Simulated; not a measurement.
# LaZn (Pm-3m): Grüneisen parameters

Wanted: mode Grüneisen parameters of LaZn (Pm-3m).

Method: DFT PBEsol, scalar-relativistic, plane waves, PAW; PAW set soft_1.

This is a report of a sequence of runs, with most program output left out.

## (1) Starting point

The structure is cubic, space group Pm-3m (No. 221). Conventional cell: a = 3.688 Å, b = 3.688 Å, c = 3.688 Å, α = 90.00°, β = 90.00°, γ = 90.00°. Nearest to La lie 8 Zn at 3.19 Å. Nearest to Zn lie 8 La at 3.19 Å. Farther neighbours are not listed.

## (2) The dispersion

The cell comes from relaxations at this level that are not shown. Stability and thermal properties need the whole zone. Linear response on a 4×4×4 q mesh gives force constants as far as a supercell of that size would.

The input, input.yaml:

```yaml
crystal:
  lattice:
    - [3.6880917547, 0.0, 0.0]
    - [0.0, 3.6880917547, 0.0]
    - [0.0, 0.0, 3.6880917547]
  atoms:
    - { symbol: La, position: [0.5, 0.5, 0.5] }
    - { symbol: Zn, position: [0.0, 0.0, 0.0] }
kpoints:
  mp_grid: { grid: [12, 12, 12] }
hamiltonian:
  xc: pbesol
  pseudopotentials: { kind: paw, paw: { folder: soft_1 }, xc_functional: pbe }
scf:
  occupations: { method: methfessel_paxton, width: 0.2 }
output:
  eigenvalues: true
phonons:
  method: dfpt
  qmesh: [4, 4, 4]
  temperatures: { t_max: 1000, t_step: 50 }
  qpath:
    path:
      - [[0.0, 0.0, 0.0], [0.0, 0.5, 0.0], [0.5, 0.5, 0.0], [0.0, 0.0, 0.0], [0.5, 0.5, 0.5], [0.0, 0.5, 0.0]]
      - [[0.5, 0.5, 0.5], [0.5, 0.5, 0.0]]
    npoints: 10
```

Command:

```console
$ dft run input.yaml --threads 4 --pin off --max-ram 10240MiB --backend cpu --events-out ev --progress --plain --runs-dir out
```

Wall time 7.9 min (4 threads of Arm Neoverse V1, shared host); peak memory 2.5 GiB; 31 min of CPU time.

Numbers from this step:

| Quantity | Value |
| --- | --- |
| volume per atom | 25.08 Å³ |
| gap on the k-mesh | 0 eV |
| sum-rule residual before enforcement | 9.73e-5 eV/Å² |
| lowest frequency on the path | -12.65 cm⁻¹ |
| point group | m-3m |
| highest frequency on the path or at a solved wavevector | 135.7 cm⁻¹ |
| highest optical mode at the zone centre (no LO-TO term) | 120.9 cm⁻¹ |
| lowest optical zone-centre mode | 120.9 cm⁻¹ |
| lowest mode on the q mesh (acoustic modes at Γ apart) | -12.65 cm⁻¹ |

Frequencies (cm⁻¹) solved at each irreducible wavevector; negative means imaginary. Frequencies by wavevector, by row:

| q in reciprocal lattice units | star | mode 1 | mode 2 | mode 3 | mode 4 | mode 5 | mode 6 |
| --- | --- | --- | --- | --- | --- | --- | --- |
| 0 0 0 | 1 | 0 | 0 | 0 | 120.9 | 120.9 | 120.9 |
| 0 0 0.25 | 6 | 52 | 52 | 64.7 | 119.5 | 119.5 | 122.5 |
| 0 0 -0.5 | 3 | 82.6 | 82.6 | 89.9 | 108.3 | 108.3 | 108.7 |
| 0 0.25 0.25 | 12 | 34.1 | 58.5 | 94.9 | 105 | 114.7 | 123.5 |
| 0 0.25 -0.5 | 12 | 50.8 | 66 | 71.9 | 108.3 | 121 | 123 |
| 0 -0.5 -0.5 | 3 | -12.7 | -12.7 | 64 | 106.2 | 133.6 | 133.6 |
| 0.25 0.25 0.25 | 8 | 63.9 | 63.9 | 71.9 | 114.8 | 120.4 | 120.4 |
| 0.25 0.25 -0.5 | 12 | 44.2 | 70.8 | 99 | 100.8 | 120.7 | 129.1 |
| 0.25 -0.5 -0.5 | 6 | 57 | 57 | 89.6 | 107.9 | 135.3 | 135.3 |
| -0.5 -0.5 -0.5 | 1 | 102.5 | 102.5 | 102.5 | 120.2 | 120.2 | 120.2 |

Symmetry leaves 10 wavevectors to solve. The lowest mode among them, the acoustic zeros apart, lies at q = (0, -0.5, -0.5) and is imaginary, 12.7i cm⁻¹, so the energy falls along it.

## (3) Relaxing at another volume, volume ratio 0.97

The volume is scaled by 0.97 and held; symmetry leaves nothing to relax, so this is a single point. The modes can then be followed against volume.

input.yaml, the sections that differ from step 2:

```yaml
crystal:
  lattice:
    - [3.6508357554, 0.0, 0.0]
    - [0.0, 3.6508357554, 0.0]
    - [0.0, 0.0, 3.6508357554]
  atoms:
    - { symbol: La, position: [0.5, 0.5, 0.5] }
    - { symbol: Zn, position: [0.0, 0.0, 0.0] }
output:
  forces: true
  stress: true
  eigenvalues: true
# kpoints, hamiltonian, scf: as in step 2
# phonons: removed
```

The job ended after 1.9 s (4 threads; peak memory 0.39 GiB).

This step gave:

```
pressure        : 1.728 GPa
volume per atom : 24.33 Å³
```

The run ends at a pressure of 1.73 GPa.

## (4) Phonons at the other volume, volume ratio 0.97

The phonons are repeated at this volume on the same k and q meshes.

input.yaml, as its differences from that of step 3:

```diff
@@ -16,4 +16,11 @@
 output:
-  forces: true
-  stress: true
   eigenvalues: true
+phonons:
+  method: dfpt
+  qmesh: [4, 4, 4]
+  temperatures: { t_max: 1000, t_step: 50 }
+  qpath:
+    path:
+      - [[0.0, 0.0, 0.0], [0.0, 0.5, 0.0], [0.5, 0.5, 0.0], [0.0, 0.0, 0.0], [0.5, 0.5, 0.5], [0.0, 0.5, 0.0]]
+      - [[0.5, 0.5, 0.5], [0.5, 0.5, 0.0]]
+    npoints: 10
```

It took 7.6 min on 4 threads; peak memory 2.4 GiB.

This step gave:

```yaml
sum_rule_residual_before_enforcement: 2.07e-4 eV/Å²
lowest_frequency_on_the_path: -26.64 cm⁻¹
highest_frequency_on_the_path_or_at_a_solved_wavevector: 143.5 cm⁻¹
highest_optical_mode_at_the_zone_centre_no_lo_to_term: 128.3 cm⁻¹
lowest_optical_zone_centre_mode: 128.3 cm⁻¹
lowest_mode_on_the_q_mesh_acoustic_modes_at_gamma_apart: -26.64 cm⁻¹
```

Frequencies (cm⁻¹) solved at each irreducible wavevector; negative means imaginary. Frequencies by wavevector, by row:

| q in reciprocal lattice units | star | mode 1 | mode 2 | mode 3 | mode 4 | mode 5 | mode 6 |
| --- | --- | --- | --- | --- | --- | --- | --- |
| 0 0 0 | 1 | 0 | 0 | 0 | 128.3 | 128.3 | 128.3 |
| 0 0 0.25 | 6 | 54.1 | 54.1 | 67.4 | 126.3 | 126.3 | 129.5 |
| 0 0 -0.5 | 3 | 86 | 86 | 93.3 | 113.7 | 113.9 | 113.9 |
| 0 0.25 0.25 | 12 | 32.1 | 61.4 | 99.1 | 110.5 | 120.8 | 131.6 |
| 0 0.25 -0.5 | 12 | 50.3 | 65.8 | 75.5 | 113.8 | 128.8 | 131.1 |
| 0 -0.5 -0.5 | 3 | -26.6 | -26.6 | 67.9 | 111.7 | 141.3 | 141.3 |
| 0.25 0.25 0.25 | 8 | 65.3 | 65.3 | 73.5 | 121.9 | 127.8 | 127.8 |
| 0.25 0.25 -0.5 | 12 | 43.6 | 71 | 103.1 | 106.6 | 128.6 | 137 |
| 0.25 -0.5 -0.5 | 6 | 55.8 | 55.8 | 93.3 | 113.8 | 143 | 143 |
| -0.5 -0.5 -0.5 | 1 | 108.1 | 108.1 | 108.1 | 123.6 | 123.6 | 123.6 |

The highest optical mode at the zone centre (no LO-TO term) is 128.3 cm⁻¹, +7.3 cm⁻¹ against the base run.

## (5) Relaxing at another volume, volume ratio 1.03

The volume is scaled by 1.03 and held; symmetry leaves nothing to relax, so this is a single point. The modes can then be followed against volume.

input.yaml, the sections that differ from step 4:

```yaml
crystal:
  lattice:
    - [3.7246098896, 0.0, 0.0]
    - [0.0, 3.7246098896, 0.0]
    - [0.0, 0.0, 3.7246098896]
  atoms:
    - { symbol: La, position: [0.5, 0.5, 0.5] }
    - { symbol: Zn, position: [0.0, 0.0, 0.0] }
output:
  forces: true
  stress: true
  eigenvalues: true
# kpoints, hamiltonian, scf: as in step 4
# phonons: removed
```

Run time: 1.9 s. Hardware: 4 threads; peak memory 0.39 GiB.

Numbers from this step:

| Property | Result |
| --- | --- |
| pressure | -1.473 GPa |
| volume per atom | 25.84 Å³ |

The run ends at a pressure of -1.47 GPa.

## (6) Phonons at the other volume, volume ratio 1.03

input.yaml, as its differences from that of step 5:

```diff
@@ -16,4 +16,11 @@
 output:
-  forces: true
-  stress: true
   eigenvalues: true
+phonons:
+  method: dfpt
+  qmesh: [4, 4, 4]
+  temperatures: { t_max: 1000, t_step: 50 }
+  qpath:
+    path:
+      - [[0.0, 0.0, 0.0], [0.0, 0.5, 0.0], [0.5, 0.5, 0.0], [0.0, 0.0, 0.0], [0.5, 0.5, 0.5], [0.0, 0.5, 0.0]]
+      - [[0.5, 0.5, 0.5], [0.5, 0.5, 0.0]]
+    npoints: 10
```

It took 8 min on 4 threads; peak memory 2.6 GiB.

This step gave:

| Item | Value |
| --- | --- |
| sum-rule residual before enforcement | 1.43e-4 eV/Å² |
| lowest frequency on the path | 0 cm⁻¹ |
| highest frequency on the path or at a solved wavevector | 128.1 cm⁻¹ |
| mean frequency | 87.1 cm⁻¹ |
| Debye temperature (second moment) | 170 K |
| logarithmic mean frequency | 81.5 cm⁻¹ |
| highest optical mode at the zone centre (no LO-TO term) | 113.9 cm⁻¹ |
| lowest optical zone-centre mode | 113.9 cm⁻¹ |
| lowest mode on the q mesh (acoustic modes at Γ apart) | 17.27 cm⁻¹ |
| zero-point energy per atom | 16.19 meV |
| heat capacity at 300 K | 24.55 J/(mol atoms K) |
| vibrational entropy at 300 K | 48.59 J/(mol atoms K) |

Frequencies (cm⁻¹) solved at each irreducible wavevector; negative means imaginary. Frequencies by wavevector, by row:

| q in reciprocal lattice units | star | mode 1 | mode 2 | mode 3 | mode 4 | mode 5 | mode 6 |
| --- | --- | --- | --- | --- | --- | --- | --- |
| 0 0 0 | 1 | 0 | 0 | 0 | 113.9 | 113.9 | 113.9 |
| 0 0 0.25 | 6 | 49.9 | 49.9 | 62 | 113.1 | 113.1 | 115.7 |
| 0 0 -0.5 | 3 | 79.2 | 79.2 | 86.3 | 102.8 | 102.8 | 103.8 |
| 0 0.25 0.25 | 12 | 35.6 | 55.7 | 90.6 | 99.8 | 108.7 | 115.6 |
| 0 0.25 -0.5 | 12 | 51.1 | 65.9 | 68.4 | 103 | 113.5 | 115.2 |
| 0 -0.5 -0.5 | 3 | 17.3 | 17.3 | 60.4 | 100.9 | 126.2 | 126.2 |
| 0.25 0.25 0.25 | 8 | 62.4 | 62.4 | 70.3 | 107.9 | 113.2 | 113.2 |
| 0.25 0.25 -0.5 | 12 | 44.7 | 70.3 | 95 | 95.2 | 113.2 | 121.5 |
| 0.25 -0.5 -0.5 | 6 | 57.6 | 57.6 | 85.9 | 102.2 | 128 | 128 |
| -0.5 -0.5 -0.5 | 1 | 97.1 | 97.1 | 97.1 | 116.7 | 116.7 | 116.7 |

The highest optical mode at the zone centre (no LO-TO term) is 113.9 cm⁻¹, -7.0 cm⁻¹ against the base run.

## (7) Grüneisen parameters

The Grüneisen parameter of a mode is minus the logarithmic change of its frequency with volume, −d ln ω / d ln V; weighted by heat capacity it gives the expansion.

Numbers from this step:

* bulk modulus: 53.3 GPa

The phonon branches at the labelled points (cm⁻¹):

| point | branch 1 | branch 2 | branch 3 | branch 4 | branch 5 | branch 6 |
| --- | --- | --- | --- | --- | --- | --- |
| Γ | 0 | 0 | 0 | 121 | 121 | 121 |
| halfway | 52 | 52 | 65 | 120 | 120 | 122 |
| X | 83 | 83 | 90 | 108 | 108 | 109 |
| halfway | 51 | 66 | 72 | 108 | 121 | 123 |
| M | -13 | -13 | 64 | 106 | 134 | 134 |
| halfway | 34 | 58 | 95 | 105 | 115 | 123 |
| Γ | 0 | 0 | 0 | 121 | 121 | 121 |
| halfway | 64 | 64 | 72 | 115 | 120 | 120 |
| R | 102 | 102 | 102 | 120 | 120 | 120 |
| halfway | 44 | 71 | 99 | 101 | 121 | 129 |
| X | 83 | 83 | 90 | 108 | 108 | 109 |
| jump to R | 102 | 102 | 102 | 120 | 120 | 120 |
| halfway | 57 | 57 | 90 | 108 | 135 | 135 |
| M | -13 | -13 | 64 | 106 | 134 | 134 |

The same for volume x 0.97:

| point | branch 1 | branch 2 | branch 3 | branch 4 | branch 5 | branch 6 |
| --- | --- | --- | --- | --- | --- | --- |
| Γ | 0 | 0 | 0 | 128 | 128 | 128 |
| X | 86 | 86 | 93 | 114 | 114 | 114 |
| M | -27 | -27 | 68 | 112 | 141 | 141 |
| Γ | 0 | 0 | 0 | 128 | 128 | 128 |
| R | 108 | 108 | 108 | 124 | 124 | 124 |
| X | 86 | 86 | 93 | 114 | 114 | 114 |
| R | 108 | 108 | 108 | 124 | 124 | 124 |
| M | -27 | -27 | 68 | 112 | 141 | 141 |

The same for volume x 1.03:

| point | branch 1 | branch 2 | branch 3 | branch 4 | branch 5 | branch 6 |
| --- | --- | --- | --- | --- | --- | --- |
| Γ | 0 | 0 | 0 | 114 | 114 | 114 |
| X | 79 | 79 | 86 | 103 | 103 | 104 |
| M | 17 | 17 | 60 | 101 | 126 | 126 |
| Γ | 0 | 0 | 0 | 114 | 114 | 114 |
| R | 97 | 97 | 97 | 117 | 117 | 117 |
| X | 79 | 79 | 86 | 103 | 103 | 104 |
| R | 97 | 97 | 97 | 117 | 117 | 117 |
| M | 17 | 17 | 60 | 101 | 126 | 126 |

## (8) What came out

```json
{
 "bulk modulus": "53.3 GPa"
}
```

**Reading.** No expansion is given, because modes are imaginary at one volume or more. The highest optical mode at Γ goes from 128 to 114 cm⁻¹ as the cell grows, a Grüneisen parameter of 1.98. Branches are matched by rank, so values near crossings are rough. With no gap, or one that is small against the smearing, the frequencies hang on the k mesh and the smearing, most of all near Kohn anomalies. The phonon runs are without spin polarisation, although the cell has an odd electron count. Spin-orbit coupling is left out, which can matter for the heavy elements here. The PAW files were made for PBE and serve the other functionals too.

[Logs are printed without paths, hosts, clocks, repeated set-up lines and the standing remarks that a program may print on its own settings, such as how far it seeks lower states.]

[Hosts, paths, dates, database ids (printed as entryN), source tags and the programs' standing remarks are cut or masked in the printed files.]
